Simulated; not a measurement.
# The hydrogen on a lattice site H_S in ZnS (F-43m) at charge 0, part 2 of 2

Aim: the structure, spin and electronic states of H_S in ZnS (F-43m) with charge 0. The model is a cell of 54 host atoms with 1 S taken out and 1 H put in.

Plane-wave PAW DFT, r2SCAN; relaxation and single points of a defect supercell.

So far: The structure; Relaxing the atoms, r2SCAN.

### 3. Levels and charges at this geometry

Level of this step: plane-wave PAW DFT, r2SCAN; single point of a neutral defect supercell on the structure relaxed with r2SCAN; PAW set soft_1.

The relaxed structure is kept and the sampling changed to a 2×2×2 shifted mesh. This run also reports how far each state near the gap is spread, and the spin density at the nuclei.

The sampling is now a 2×2×2 shifted mesh.

q0_M1.point/input.yaml

```yaml
crystal:
  checkpoint: "../q0_M1.relax.run"
  host: checkpoint
basis:
  ecutwfc: 500
  xc_grid: 2
hamiltonian:
  xc: r2scan
  pseudopotentials: { kind: paw, paw: { folder: soft_1 } }
kpoints:
  mp_grid: { grid: [2, 2, 2], shift: [0.5, 0.5, 0.5] }
magnetization:
  spin_polarized: true
  initial_magnetization: 1
  spin_locking: { lock_magnetization: hard }
scf:
  occupations: { method: fermi_dirac, width: 0.01 }
  max_iter: 80
output:
  forces: true
  eigenvalues: true
  charged_corrections:
    epsilon: 6.09
    static_epsilon: 9.21
    defect_position: [0.25, 0.583333, 0.583333]
  eigenstates: { localisation: true }
  populations: true
  efg: {}
checkpoint:
  read: "../q0_M1.relax.run"
  write: "../q0_M1.point.run"
  compress: false
  write_wavefunctions: false
  write_every: 100000
```

Started as:

```
$ dft run input.yaml --threads 4 --pin off --max-ram 15073MiB --backend cpu --events-out ev --progress --plain --runs-dir out
```

Numbers of over 12 decimals in the logs are rounded to 6 here.

Output:

```text
[...]
crystal.checkpoint: the structure is that of <dir>, a `relax` run, at its step 14: its result, under r2scan at a charge of 0 e; 54 atoms read, 0 with a starting moment; crystal.structure_sha256 for this input is
[...]
Crystal: 54 atoms, lattice volume = 1057.178 Å³
Basis set: ecut = 500 eV, 26813 PW (Γ), exchange–correlation on 180×180×180 points (8 copies of the dense FFT grid, shifted against one another)
Bands: 295, of which v1, the nominal top of the filled ones, is band 241 counted from 1 (240 counted from 0)
Symmetry: 1 space group operations
[...]
k-points: 4 of 8 (time reversal used)
[...]
Stability of the state it starts from, as read at its close in the collinear treatment: not read, because the mixer in use, unlike msr1, does not test its closes by its own steps (another_mixer); its run was given moments
Starting moments: Σ|m| = 1 μB on 54 of 54 sites; this step starts from the density that it was given
[...]
SCF iter  12: F=-113408.812157 eV  HF=-113408.812157 eV  |F-HF|=9.31e-10  |Δ(HF+E_count)|=   3.46e-9  Δρ=7.14e-7 (↑6.79e-7 ↓7.14e-7)  dr2=1.63e-8  dr2_τ=6.50e-11  dr2_m=1.50e-10  M=1.000 μB ∫|m|=1.102 μB  ethr=6.80e-12  ⟨swp⟩=3.0  Hψ=6029  notcnv=0
SCF 1 converged in 12 iterations: F = -113408.812157 eV  dr2 = 1.63e-8
[...]
this state was not tested for a lower state beside it, because the mixer in use, unlike msr1, does not test its closes by its own steps (another_mixer; see scf.mixing.algorithm and scf.lower_state_search)
SCF converged after 12 iterations
Magnetization: 1.0000 μB (241.0000 up, 240.0000 down)
Absolute magnetization: 1.1170 μB (∫|ρ↑−ρ↓|, with the PAW one-centre terms)
[...]
Per-site moments (μB) at R_I (Å): [(-1.8836906217518185e-5, 0.959777), (0.000862224, 0.961547), (7.307058776441916e-5, 0.959390), [... 51 left out ...]
Free energy (F): -113408.812157 eV
[...]
Internal energy: -113408.812157 eV  (E = F + TS)
E sigma→0 (E₀):  -113408.812157 eV
Fermi energy:    7.446686 (↑ 7.714312, ↓ 6.557132) eV
[...]
--- Forces (eV/Å), atoms counted from 1 ---
  atom   1  Zn     0.02803779     0.02244792     0.02768015
  atom   2  S     -0.03163749    -0.02311436    -0.03413922
  [... 5 atoms left out ...]
  atom   8  S     -0.01585029    -0.01417455    -0.06660945
  [... 1 atom left out ...]
  atom  10  H     -0.08614270    -0.08664637    -0.03423173
  [... 1 atom left out ...]
  atom  12  S     -0.01124857    -0.00955490    -0.02051920
  [... 1 atom left out ...]
  atom  14  S     -0.02019476    -0.01524930    -0.01511451
  [... 2 atoms left out ...]
  atom  17  Zn    -0.00069530     0.10151610    -0.03187351
  [... 4 atoms left out ...]
  atom  22  S     -0.03070837    -0.00426188     0.02891457
  [... 6 atoms left out ...]
  atom  29  Zn     0.10262163    -0.00089382    -0.03406161
  [... 3 atoms left out ...]
  atom  33  Zn     0.04193020     0.04131463     0.09724645
  [... 1 atom left out ...]
  atom  35  Zn     0.00223447     0.00503975     0.01460703
  [... 16 atoms left out ...]
  atom  52  S     -0.00598804    -0.03107191     0.03030104
  [... 2 atoms left out ...]
  max |Σ_I F_I| component: 3.99e-4 eV/Å
--- PAW observables at the nuclei: V_zz in 10²¹ V/m², potentials from the cell's mean, atoms counted from 1 ---
  [... 14 lines on atoms farther from the defect left out ...]
  atom   8  S  V_zz =    +2.750984   η = 0.1456   by run symmetry: allowed
            electrostatic potential = -1632.400072 V   contact ρ = 19866.313436 e/Å³   contact ρ_s (e/Å³): all electrons +0.110245, valence +0.107358
  [... 2 lines on atoms farther from the defect left out ...]
  atom  10  H  V_zz =    +0.968867   η = 0.0453   by run symmetry: allowed
[...]
atom  12  S  V_zz =    +2.406876   η = 0.0170   by run symmetry: allowed
[...]
atom  14  S  V_zz =    -0.809064   η = 0.9999   by run symmetry: allowed
[...]
atom  17  Zn V_zz =    +4.620117   η = 0.8502   by run symmetry: allowed
[...]
atom  22  S  V_zz =    +2.223833   η = 0.2900   by run symmetry: allowed
[...]
atom  29  Zn V_zz =    +4.618295   η = 0.8453   by run symmetry: allowed
[...]
atom  33  Zn V_zz =    +3.587689   η = 0.1682   by run symmetry: allowed
[...]
atom  35  Zn V_zz =    +3.706250   η = 0.2797   by run symmetry: allowed
[...]
atom  52  S  V_zz =    +2.223786   η = 0.2918   by run symmetry: allowed
[...]
--- Band table (eV; the first three rows and the last of 8) ---
[...]
[... further k-points left out ...]
--- Löwdin populations: 54 sites ---
  site symbol       q [e]    m [muB]
     0     Zn     10.6753    -0.0000
     1      S      7.1331     0.0008
  [... 5 atoms left out ...]
     7      S      7.1159     0.0029
  [... 1 atom left out ...]
     9      H      1.5841     0.0275
  [... 1 atom left out ...]
    11      S      7.1191     0.0012
  [... 1 atom left out ...]
    13      S      7.1365     0.0046
  [... 2 atoms left out ...]
    16     Zn     10.8826     0.2215
  [... 4 atoms left out ...]
    21      S      7.1346     0.0151
  [... 6 atoms left out ...]
    28     Zn     10.8827     0.2216
  [... 3 atoms left out ...]
    32     Zn     10.6853     0.0011
  [... 1 atom left out ...]
    34     Zn     10.6809     0.0037
  [... 16 atoms left out ...]
    51      S      7.1347     0.0151
  [... 2 atoms left out ...]
  spilling = 0.010926 (of n_electrons = 481.000000)
```

The job ended after 6.4 min (4 threads of Arm Neoverse V2, shared host; peak memory 8 GiB).

Under r2SCAN at a 2×2×2 shifted mesh the largest force component on this structure is 0.10 eV/Å, so it isn't at rest in these settings.

States next to the filling edge at the first k-point, on the run's own zero (eigenstates.tsv). The participation number counts the atoms that a state is spread over, of 54; bands count from 0.

| spin | band | energy (eV) | occupation | participation | largest share on | share |
| --- | --- | --- | --- | --- | --- | --- |
| down | 234 | 4.726 | 1.00 | 36.3 | S52 | 0.05 |
| down | 235 | 4.847 | 1.00 | 43.2 | S32 | 0.04 |
| down | 236 | 4.890 | 1.00 | 37.5 | S38 | 0.05 |
| down | 237 | 4.900 | 1.00 | 38.5 | S52 | 0.04 |
| down | 238 | 5.276 | 1.00 | 36.6 | S20 | 0.04 |
| down | 239 | 5.290 | 1.00 | 37.9 | S32 | 0.04 |
| down | 240 | 7.843 | 0.00 | 11.2 | Zn17 | 0.18 |
| down | 241 | 8.698 | 0.00 | 41.4 | Zn35 | 0.06 |
| down | 242 | 8.920 | 0.00 | 22.4 | Zn33 | 0.12 |
| down | 243 | 9.347 | 0.00 | 46.7 | Zn31 | 0.04 |
| down | 244 | 9.423 | 0.00 | 13.4 | Zn17 | 0.17 |
| up | 235 | 4.833 | 1.00 | 41.8 | S32 | 0.04 |
| up | 236 | 4.880 | 1.00 | 37.6 | S38 | 0.05 |
| up | 237 | 4.888 | 1.00 | 37.9 | S52 | 0.05 |
| up | 238 | 5.268 | 1.00 | 36.2 | S20 | 0.04 |
| up | 239 | 5.271 | 1.00 | 36.8 | S32 | 0.04 |
| up | 240 | 6.981 | 1.00 | 8.3 | Zn17 | 0.22 |
| up | 241 | 8.593 | 0.00 | 36.5 | Zn35 | 0.07 |
| up | 242 | 8.893 | 0.00 | 25.6 | Zn33 | 0.11 |
| up | 243 | 9.073 | 0.00 | 8.7 | Zn17 | 0.22 |
| up | 244 | 9.337 | 0.00 | 48.0 | Zn31 | 0.03 |
| up | 245 | 9.563 | 0.00 | 47.6 | Zn41 | 0.05 |

Under r2SCAN at the first k-point of a 2×2×2 shifted mesh, the highest filled state is spin up, spread over 8 of 54 atoms, and the lowest empty one, 0.86 eV above it, is spin down, spread over 11 of 54 atoms.

Löwdin populations of the atoms near the centre, and their excess over far atoms of the same element, which can also hold differences between inequivalent host sites (the log counts sites from 0):

| atom | distance from the centre (Å) | electrons | excess |
| --- | --- | --- | --- |
| H10 | 1.01 | 1.584 | - |
| Zn33 | 2.18 | 10.685 | 0.009 |
| Zn17 | 2.26 | 10.883 | 0.206 |
| Zn29 | 2.26 | 10.883 | 0.206 |
| Zn35 | 2.26 | 10.681 | 0.004 |
| S8 | 3.67 | 7.116 | -0.019 |
| S12 | 3.69 | 7.119 | -0.015 |
| S52 | 3.69 | 7.135 | 0.000 |

The largest moments in the atoms' spheres: Zn29 0.06, Zn17 0.06, H10 0.04, S46 0.03, S4 0.03, S6 0.03 μB.

Contact couplings A = (2/3) μ0 ge μB gN μN ρs / (2S h), for each element's most abundant magnetic isotope:

| atom | isotope | distance from the centre (Å) | contact spin density (e/Å³) | A (MHz) |
| --- | --- | --- | --- | --- |
| Zn29 | 67Zn | 2.26 | 7.43 | 308.6 |
| Zn17 | 67Zn | 2.26 | 7.42 | 308.3 |
| H10 | 1H | 1.01 | 0.153 | 101.3 |
| Zn35 | 67Zn | 2.26 | 0.716 | 29.7 |
| S46 | 33S | 3.86 | 0.560 | 28.5 |
| S4 | 33S | 3.86 | 0.560 | 28.5 |
| S6 | 33S | 3.84 | 0.530 | 27.0 |
| S48 | 33S | 3.84 | 0.530 | 27.0 |
| Zn49 | 67Zn | 5.86 | 0.355 | 14.8 |
| Zn19 | 67Zn | 5.86 | 0.355 | 14.7 |

From the caveats of place-levels on the r2SCAN run of this state at a 2×2×2 shifted mesh, each cut to its opening words:

- charge 0 (1 μB): flagged: stability check not made

### 4. Summary of results

| Property | Result |
| --- | --- |
| charge | 0 |
| total moment | 1.00 μB, locked in the input |
| energy gained in the first finished relaxation of this state as set up | 1.25 eV, from the randomly displaced start |
| largest displacement from the ideal sites | 1.01 Å |
| neighbours of H10 | Zn 1.72, Zn 1.76, Zn 3.02, Zn 3.02, S 3.18, S 3.18, S 3.21, S 3.21 Å |
| move of H10 off its site | 1.01 Å |
| highest filled state at the first k-point | spin up, spread over 8 of 54 atoms |
| lowest empty state at the first k-point | 0.86 eV above it, spin down, spread over 11 of 54 atoms |
| largest contact hyperfine coupling | 309 MHz (67Zn, Zn29) |

In words: At charge 0 the cell relaxes by 1.25 eV from its start (a figure that depends in part on that start) in its first finished relaxation; after the last one (r2SCAN) atoms stand up to 1.01 Å from the ideal sites; at the first k-point the highest filled state is spread over 8 of 54 atoms and the lowest empty one lies 0.86 eV above it. place-levels (r2SCAN) holds charge 0 at 1 μB, and puts (+1/0) at 2.42 eV (no change of the lowest state) and (0/−1) at 1.69 eV (no change of the lowest state) above the valence top, with a gap of 2.70 eV. The energy fell by 1.252 eV from the randomly displaced start; against the sites as typed, H10 ends farthest off, by 1.01 Å, once the mean shift is taken out. H10 ends 1.01 Å from where it was put, so the defect's name tells the start alone. Keep in mind: r2SCAN makes the gap too small and tends to spread out bound carriers; force components of up to 0.10 eV/Å remain in a run at the final settings.

[Logs are printed without paths, hosts, clocks, repeated set-up lines and the standing remarks that a program may print on its own settings, such as how far it seeks lower states.]

[Hosts, paths, dates, database ids (printed as entryN), source tags and the programs' standing remarks are cut or masked in the printed files.]

[A defect's name tells the site on which it was built; relaxed atoms can leave that site.]

[For some hosts the program warned that the k-mesh of the response run may be too coarse for force constants and the static dielectric constant; such warnings are not shown here.]
